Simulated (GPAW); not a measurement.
# Zinc-blende AlN: rise of the electronic dielectric function from a bootstrap long-range kernel

The refractive index of a transparent crystal follows from its electronic dielectric function below the absorption edge. The random-phase approximation (RPA) leaves out the attraction between the excited electron and its hole, which in a wide-gap crystal is only moderately screened. A kernel $-\alpha/q^2$ puts part of it back at almost no cost. We ask how much this raises $\varepsilon$ in zinc-blende AlN, at zero frequency and at one photon energy below the edge.

Zero frequency here means that the electrons respond while the nuclei stay fixed. AlN is polar, so its true low-frequency constant also has a lattice part, which is not treated. The cubic phase is metastable; the stable form of AlN is wurtzite.

## From the Dyson equation to a quadratic

Let $\bar\chi$ be the density response without the long-range Coulomb term $v_0=4\pi/q^2$ (atomic units), and $\bar v$ the Coulomb interaction with that term removed. Then

$$\bar\chi=\chi_0+\chi_0(\bar v+f_{xc})\bar\chi,\qquad \varepsilon=1-v_0\bar\chi_{00}.$$

The first approximation is to let $f_{xc}=-\alpha/q^2$ act on the head alone, the element with both reciprocal-lattice vectors zero. For that element $1/\bar\chi=1/\bar\chi_{RPA}-f_{xc}$ is then exact, and with $\bar\chi_{00}=-(\varepsilon-1)q^2/4\pi$

$$\varepsilon-1=\frac{\varepsilon_{RPA}-1}{1-\dfrac{\alpha}{4\pi}(\varepsilon_{RPA}-1)}.$$

The bootstrap condition $f_{xc}=\varepsilon^{-1}(0)/\chi_0(0)$ fixes the strength. Write $x=\varepsilon_{RPA}(0)-1$ and $x_0=\varepsilon_{IP}(0)-1$, where IP denotes independent particles, without local fields. Then

$$\frac{\alpha}{4\pi}=\frac{1}{\varepsilon(0)\,x_0},\qquad x_0\varepsilon^2-(x+x_0+xx_0)\,\varepsilon+x=0,$$

and the larger root is the physical one. Setting $x_0\approx x$ gives the simpler form $(\varepsilon-1)^2=\varepsilon x$.

Dividing the quadratic by $x_0\varepsilon$ shows what controls the rise:

$$\varepsilon(0)-\varepsilon_{RPA}(0)=\frac{x}{x_0}\left(1-\frac{1}{\varepsilon(0)}\right).$$

For large $\varepsilon$ the rise tends to $x/x_0$, which is one unit only if local fields are negligible.

The second approximation is to use the static $\alpha$ at finite frequency as well.

## The numbers for AlN

The starting structure was taken from the Materials Project.

| quantity | symbol | value | unit | origin |
| --- | --- | --- | --- | --- |
| origin of the cell | $\text{cell}$ | relaxed in a database (semilocal DFT) | – | structure |
| k-point mesh of the calculation | $\mathbf{k}$ | 20×20×20 | – | setting of the run |
| cutoff for local fields | $E_{LF}$ | 60 | eV | setting of the run |
| Lorentzian broadening of the spectrum | $\eta$ | 0.1 | eV | setting of the run |
| least direct gap on the mesh, scissors shift included | $E_g^{dir}$ | 5.082 | eV | computed [1] |
| scissors shift in both calculations | $\Delta$ | 1 | eV | chosen condition |
| static RPA dielectric constant with local fields | $\varepsilon_{RPA}(0)$ | 4.168 | – | computed [2] |
| photon energy below the edge | $E_b$ | 3.552 | eV | chosen condition |
| RPA ε₁ there | $\varepsilon_{RPA}(E_b)$ | 4.767 | – | computed [2] |
| static constant without local fields (independent particles) | $\varepsilon_{IP}(0)$ | 4.427 | – | computed [2] |

[1] Computed: GPAW 26.7.0, DFT, LDA, plane-wave PAW (GPAW data sets), scalar-relativistic, bands on a dense mesh at fixed density.

[2] Computed: GPAW 26.7.0, DFT, LDA, plane-wave PAW (GPAW data sets), scalar-relativistic, linear-response TDDFT, optical limit.

**Static constant.** The two susceptibilities are

$$x=4.168-1=3.168,\qquad x_0=4.427-1=3.427.$$

The simpler form gives

$$\varepsilon^{(1)}(0)=1+\frac{3.168}{2}+\sqrt{\frac{3.168^2}{4}+3.168}=4.967.$$

With $x_0$ kept, the linear coefficient is

$$b=3.168+3.427+3.168\times3.427=17.45,$$

and the larger root is

$$\varepsilon(0)=\frac{17.45+\sqrt{17.45^2-4\times3.168\times3.427}}{2\times3.427}=4.903.$$

The rise over the RPA is therefore

$$\delta\varepsilon=4.903-4.168=0.735.$$

The formula for the rise confirms this: $x/x_0$ is about 0.92 and $1-1/\varepsilon$ about 0.80, with a product of about 0.74.

**Strength of the kernel.**

$$\alpha=\frac{4\pi}{4.903\times3.427}=0.748.$$

**Below the edge.** The energy $E_b=3.552$ eV lies 1.530 eV under the least direct gap. This is far compared with the broadening of 0.1 eV, so we use the real part of $\varepsilon_{RPA}$ alone:

$$\varepsilon(E_b)=1+\frac{4.767-1}{1-0.748\times(4.767-1)/(4\pi)}=1+\frac{3.767}{0.7758}=5.856.$$

The rise is $5.856-4.767=1.089$. It exceeds the static one because $\varepsilon_{RPA}-1$ has grown, and it enters both the numerator and the denominator. The refractive index is

$$n(E_b)=\sqrt{5.856}=2.420,$$

roughly a tenth above its RPA value.

**Bound exciton.** A pole below the edge appears where the denominator vanishes, which requires

$$\varepsilon_c=1+\frac{4\pi}{0.748}=17.8.$$

At $E_b$ the RPA value is 4.767. At a three-dimensional band edge $\varepsilon_{RPA}$ stays finite, so we expect no bound state from so weak a kernel; this is argued, not shown.

## Against the full matrix solution

The reference solves the same Dyson equation with the kernel on all reciprocal-lattice vectors. It shares its bands and scissors shift with our inputs, so the comparison tests the reduction to the head and says nothing about measured AlN.

| quantity | this estimate | held against | unit | estimate less reference |
| --- | --- | --- | --- | --- |
| static constant, against the full matrix solution with the kernel on all reciprocal-lattice vectors | 4.903 | 4.924 (a) | – | −0.021 (−0.4 %) |
| static constant with ε₀ ≈ ε_RPA, same reference | 4.967 | 4.924 (a) | – | +0.043 (+0.9 %) |
| rise over the RPA | 0.735 | 0.756 (a) | – | −0.021 (−2.8 %) |
| ε₁ below the edge | 5.856 | 5.882 (a) | – | −0.026 (−0.4 %) |

(a) Full calculation, as in [2].

Since $\varepsilon_{RPA}$ is an input, the fair measure is the error of the rise: 2.8 % too low at zero frequency, not the 0.4 % found for the whole constant.

The sign is that of the neglected part of the kernel, which weakens the local fields and so raises $\varepsilon$. Its size can be argued too. If the kernel keeps the form $-\alpha/|\mathbf q+\mathbf G|^2$ at finite $\mathbf G$, it cuts the Coulomb interaction there by the fraction $\alpha/4\pi$, about 0.06. Local fields lower the static constant by $4.427-4.168=0.259$, so to first order about 0.015 is returned to $x$. Differentiating the formula for the rise at fixed $x_0$ gives $d\varepsilon/dx\approx1.3$, hence a shift of about 0.02. On this argument the neglected part of the kernel would account for essentially the whole static miss. The miss at $E_b$ has the same sign and a similar size, as the same cause would give.

The simpler form errs upward because $x<x_0$ in the bootstrap denominator makes the kernel too strong. This outweighs the neglected weakening of the local fields.

## How firm the rise is

An error of 10 % in both $x$ and $x_0$, a reasonable doubt for LDA bands with a chosen scissors shift, moves $\varepsilon(0)$ by about 0.3. It moves the static rise by only about 0.01, because $x/x_0$ is unchanged. The rise is thus much firmer than the constant itself, given the bootstrap condition; whether that condition suits AlN is a separate question. The value at $E_b$ depends in addition on the distance to the edge, and so on the scissors shift.

## Range of validity

- **Photon energy:** the formula holds well above the lattice vibrations and well below the direct edge. At lower frequencies the ionic response must be added. Near the edge, the Bethe–Salpeter equation is needed for a series of bound excitons, which one static $\alpha$ cannot give.
- **Temperature:** thermal energy must be small against the gap, and the edge must not have shifted or broadened appreciably. Otherwise electron-phonon coupling enters, including phonon-assisted absorption across the indirect gap of this phase.
- **Size:** the crystal must be bulk-like on the scale of the electron-hole pair. In layers a few atoms thick or in small particles, confinement and a changed Coulomb interaction replace the $1/q^2$ form.
- **Doping:** the crystal must be insulating. Free carriers add a Drude response that dominates at low frequency, and they screen the electron-hole attraction.
- **Coupling:** the attraction must only reshape the spectrum, with $\alpha(\varepsilon_{RPA}-1)/4\pi$ well below one. For strongly bound pairs the Bethe–Salpeter equation again takes over.

Measured cost of this study's runs, whether or not they are used above (GPAW, LDA, AlN, 2 atoms, cutoff 450 eV), all on 1 thread of AMD EPYC 7B13 (Zen 3), shared host:

| run | k-mesh | local-field cutoff | runs | wall time |
| --- | --- | --- | --- | --- |
| SCF | 9×9×9 | – | 1 | 3.3 s |
| states at fixed density | 20×20×20 | – | 1 | 26 s |
| dielectric function | 20×20×20 | 60 eV | 2 | 6.2 to 6.3 s each |

Each time is that of one step. Some steps read the files of earlier runs, which need not all be listed here.
